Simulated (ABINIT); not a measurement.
**WSe2 (P6_3/mmc): G0W0 with and without spin-orbit coupling**

Wanted: the effect of spin-orbit coupling on the quasiparticle gap of WSe2 (P6_3/mmc).

Main program and level: ABINIT 10.8.3; PBE and many-body steps on it, plane waves.

Report form: the programs' logs are mostly left out.

The database entry behind the starting cell differs from later determinations by our own check (a about 0.2 % long), so it need not match the best structure at ambient conditions.

## Step 1: Starting point

It takes space group P6_3/mmc (No. 194, hexagonal). The conventional cell has a = 3.290 Å, b = 3.290 Å, c = 12.970 Å, α = 90.00°, β = 90.00°, γ = 120.00°. W has 6 Se at 2.53 Å nearest. Nearest to Se lie 3 W at 2.53 Å. Farther neighbours and most contacts between anions are not listed.

The cell and positions come from the Crystallography Open Database and are kept as given unless a step says otherwise. Spin-orbit coupling is left out unless a step names it.

## Step 2: Empty states on the mesh, 3×3×1 mesh, 187 bands

This step: ABINIT 10.8.3; DFT, PBE, plane waves, norm-conserving pseudopotentials.

The sums over transitions need many empty states on a uniform mesh; this step solves for them.

Contents of run.abi:

```
acell 3*1.0 Angstrom
rprim 
  3.290000000028 -0.000000000007 0.000000000000
  -1.645000000008 2.849223578479 0.000000000000
  0.000000000000 0.000000000000 12.970000000000
ntypat 2
znucl 74 34
natom 6
typat 1 1 2 2 2 2
xred 
  0.333333333333 0.666666666667 0.250000000000
  0.666666666667 0.333333333333 0.750000000000
  0.333333333333 0.666666666667 0.621000000000
  0.666666666667 0.333333333333 0.121000000000
  0.333333333333 0.666666666667 0.879000000000
  0.666666666667 0.333333333333 0.379000000000
pp_dirpath "pseudos"
pseudos "W.upf, Se.upf"
ecut 58
ngkpt 3 3 1
nshiftk 1
shiftk 0 0 0
kptopt 1
chksymbreak 0
iscf -2
irdden 1
istwfk *1
nband 187
nbdbuf 16
tolwfr 1e-09
nstep 60
prtvol 0
indata_prefix "in"
outdata_prefix "out"
tmpdata_prefix "tmp"
```

Run with:

```bash
> OMP_NUM_THREADS=5 mpirun -n 3 abinit run.abi > log
```

Run time: 71 s. Hardware: 3 MPI ranks of Arm Neoverse V2, shared host; peak memory 0.46 GiB; 8 min of CPU time.

Numbers from this step:

```
gap                                                           : 1.330 eV
k of the valence top                                          : 0, 0, 0
k of the conduction bottom                                    : 0.3333, 0.3333, 0
least direct gap                                              : 1.524 eV
k points computed                                             : 3
lowest point of the top converged band, above the valence top : 42.88 eV
```

On this mesh the gap is 1.330 eV.

The density comes from a self-consistent run that is not shown.

## Step 3: Screening, 3×3×1 mesh, 171 bands, screening to 119.7 eV

The RPA dielectric matrix is built and inverted for each q.

This step: RPA screening on PBE, plane waves, norm-conserving pseudopotentials.

run.abi: that of step 2 with these lines changed.

```diff
@@ -24,10 +24,11 @@
 chksymbreak 0
-iscf -2
-irdden 1
 istwfk *1
-nband 187
-nbdbuf 16
-tolwfr 1e-09
-nstep 60
-prtvol 0
+occopt 1
+irdwfk 1
+optdriver 3
+nband 171
+ecuteps 4.4
+inclvkb 0
+awtr 1
+symchi 1
 indata_prefix "in"
```

Run with:

```bash
> OMP_NUM_THREADS=1 mpirun -n 16 abinit run.abi > log
```

Elapsed: 13 s, on 16 MPI ranks; peak memory 5.7 GiB; 3.5 min of CPU time.

Numbers from this step:

| Item | Value |
| --- | --- |
| ε∞ with local fields, on this mesh, along the program's q direction | 19.53 |
| the same without local fields | 21.88 |
| plasma frequency | 37.50 eV |
| plane waves in the screening matrix | 341 |

Local fields lower ε∞ by 11 %. On a Γ-centred mesh this coarse the value itself is usually too large, while a short band sum pulls it down.

## Step 4: Scalar-relativistic

The self-energy is evaluated for the states that the input lists, and the levels follow from it, in one-shot runs by the linearised quasiparticle equation.

This step: G0W0 on PBE, plane waves, norm-conserving pseudopotentials.

run.abi: that of step 3 with these lines changed.

```diff
@@ -27,8 +27,17 @@
 irdwfk 1
-optdriver 3
+optdriver 4
 nband 171
+gwcalctyp 0
+ecutsigx 58
+symsigma 1
+nkptgw 2
+kptgw 
+  0.0000000000 0.0000000000 0.0000000000
+  0.3333333333 0.3333333333 0.0000000000
+bdgw 
+  61 64
+  61 64
 ecuteps 4.4
-inclvkb 0
-awtr 1
-symchi 1
+irdscr 1
+ppmodel 1
 indata_prefix "in"
```

The job ended after 8.3 s (16 MPI ranks; peak memory 4.6 GiB).

Numbers from this step:

```yaml
g0w0_gap_on_the_points_computed: 1.904 eV
starting_gap_on_the_mesh: 1.330 eV
k_of_the_valence_top: 0, 0, 0
k_of_the_conduction_bottom: 0.3333, 0.3333, 0
z_at_the_valence_top: 0.798
z_at_the_conduction_bottom: 0.794
least_direct_g0w0_gap_on_the_computed_points: 2.154 eV
```

The gap on the mesh goes from 1.33 eV to 1.90 eV, a correction of +0.57 eV.

## Step 5: Empty states on the mesh, 3×3×1 mesh, 376 bands

This step: DFT, PBE with spin-orbit coupling, plane waves, norm-conserving pseudopotentials.

run.abi: that of step 4 with these lines changed.

```diff
@@ -19,2 +19,3 @@
 ecut 58
+nspinor 2
 ngkpt 3 3 1
@@ -24,20 +25,10 @@
 chksymbreak 0
+iscf -2
+irdden 1
 istwfk *1
-occopt 1
-irdwfk 1
-optdriver 4
-nband 171
-gwcalctyp 0
-ecutsigx 58
-symsigma 1
-nkptgw 2
-kptgw 
-  0.0000000000 0.0000000000 0.0000000000
-  0.3333333333 0.3333333333 0.0000000000
-bdgw 
-  61 64
-  61 64
-ecuteps 4.4
-irdscr 1
-ppmodel 1
+nband 376
+nbdbuf 34
+tolwfr 1e-09
+nstep 60
+prtvol 0
 indata_prefix "in"
```

Run with:

```bash
> OMP_NUM_THREADS=5 mpirun -n 3 abinit run.abi > log
```

The job ended after 9.9 min (3 MPI ranks; peak memory 0.95 GiB; 63 min of CPU time).

This step gave:

```yaml
gap: 1.204 eV
k_of_the_valence_top: 0, 0, 0
k_of_the_conduction_bottom: 0.3333, 0.3333, 0
least_direct_gap: 1.312 eV
k_points_computed: 3
lowest_point_of_the_top_converged_band_above_the_valence_top: 42.87 eV
```

On this mesh the gap is 1.204 eV.

The density comes from a self-consistent run that is not shown, made with spin-orbit coupling and fully relativistic files.

## Step 6: Screening, 3×3×1 mesh, 342 bands, screening to 119.7 eV

This step: RPA screening on PBE with spin-orbit coupling, plane waves, norm-conserving pseudopotentials.

run.abi: that of step 5 with these lines changed.

```diff
@@ -25,10 +25,11 @@
 chksymbreak 0
-iscf -2
-irdden 1
 istwfk *1
-nband 376
-nbdbuf 34
-tolwfr 1e-09
-nstep 60
-prtvol 0
+occopt 1
+irdwfk 1
+optdriver 3
+nband 342
+ecuteps 4.4
+inclvkb 0
+awtr 1
+symchi 1
 indata_prefix "in"
@@ -36 +37,2 @@
 tmpdata_prefix "tmp"
+gwmem 10
```

Run with:

```bash
> OMP_NUM_THREADS=1 mpirun -n 16 abinit run.abi > log
```

It took 1.7 min on 16 MPI ranks; peak memory 7.3 GiB; 28 min of CPU time.

This step gave:

| Item | Value |
| --- | --- |
| ε∞ with local fields, on this mesh, along the program's q direction | 21.20 |
| the same without local fields | 23.71 |
| plasma frequency | 37.50 eV |
| plane waves in the screening matrix | 341 |

## Step 7: With spin-orbit coupling

This step: G0W0 on PBE with spin-orbit coupling, plane waves, norm-conserving pseudopotentials.

run.abi: that of step 6 with these lines changed.

```diff
@@ -28,8 +28,17 @@
 irdwfk 1
-optdriver 3
+optdriver 4
 nband 342
+gwcalctyp 0
+ecutsigx 58
+symsigma 0
+nkptgw 2
+kptgw 
+  0.0000000000 0.0000000000 0.0000000000
+  0.3333333333 0.3333333333 0.0000000000
+bdgw 
+  121 128
+  121 128
 ecuteps 4.4
-inclvkb 0
-awtr 1
-symchi 1
+irdscr 1
+ppmodel 1
 indata_prefix "in"
```

Run time: 58 s. Hardware: 16 MPI ranks; peak memory 5.4 GiB; 15 min of CPU time.

Numbers from this step:

| Property | Result |
| --- | --- |
| G0W0 gap on the points computed | 1.749 eV |
| starting gap on the mesh | 1.204 eV |
| k of the valence top | 0, 0, 0 |
| k of the conduction bottom | 0.3333, 0.3333, 0 |
| Z at the valence top | 0.798 |
| Z at the conduction bottom | 0.795 |
| least direct G0W0 gap on the computed points | 1.951 eV |

Against G0W0 in ABINIT (3×3×1 mesh, 171 bands, screening to 119.7 eV, Godby-Needs plasmon pole), the gap moves by −0.155 eV.

## Step 8: Side by side

Times are wall times on 16 MPI ranks of Arm Neoverse V2, shared host, good to a factor of about two. A run's time includes the screening step that it read.

| run | mesh | bands | screening cutoff (eV) | DFT gap (eV) | gap on the mesh (eV) | direct (eV) | ε∞ used | time |
| --- | --- | --- | --- | --- | --- | --- | --- | --- |
| scalar-relativistic | 3×3×1 | 171 | 119.7 | 1.330 | 1.904 | 2.154 | 19.53 | 22 s |
| with spin-orbit coupling | 3×3×1 | 342 | 119.7 | 1.204 | 1.749 | 1.951 | 21.20 | 2.7 min |

## Step 9: Summary of results

```yaml
scalar_relativistic: 1.904 eV
with_spin_orbit_coupling: 1.749 eV
known_limits: not at the basis limit; screening head approximate; no spin-orbit coupling in some runs; coarse k mesh
```

With spin-orbit coupling: −0.155 eV against scalar-relativistic, −0.126 eV of it in the start. Bands and cutoff are finite, so the gap is not at the basis limit. The miss can reach some tenths of an eV and take either sign; the mesh is an error of its own. In the G0W0 runs levels were corrected at 2 k points alone, so a gap called «on the mesh» is the least over those, and an edge elsewhere would be missed. The 3×3×1 mesh is coarse for this cell, which bears on the long-range parts of exchange and screening. The long-wavelength limit of the screening leaves out the non-local commutator, which shifts ε∞.

[Paths, hosts, dates, memory and timing lines, banners, echoed tables and standing remarks are left out of the program output.]

[Logs are printed without paths, hosts, clocks, repeated set-up lines and the standing remarks that a program may print on its own settings, such as how far it seeks lower states.]

[Runs of the session that timed out or met a known fault of the program may be left out.]

[Hosts, paths, dates, database ids (printed as entryN), source tags and the programs' standing remarks are cut or masked in the printed files.]

[G0W0 gaps are taken among the corrected bands and points alone; a level outside them can change the order at an edge.]

[Where the unnamed code stands beside ABINIT at settings called matched, ABINIT's density can come from a denser mesh and the files from another edition; pairs whose starting gaps differed by over 0.03 eV were left out, so agreement reads better than it is.]
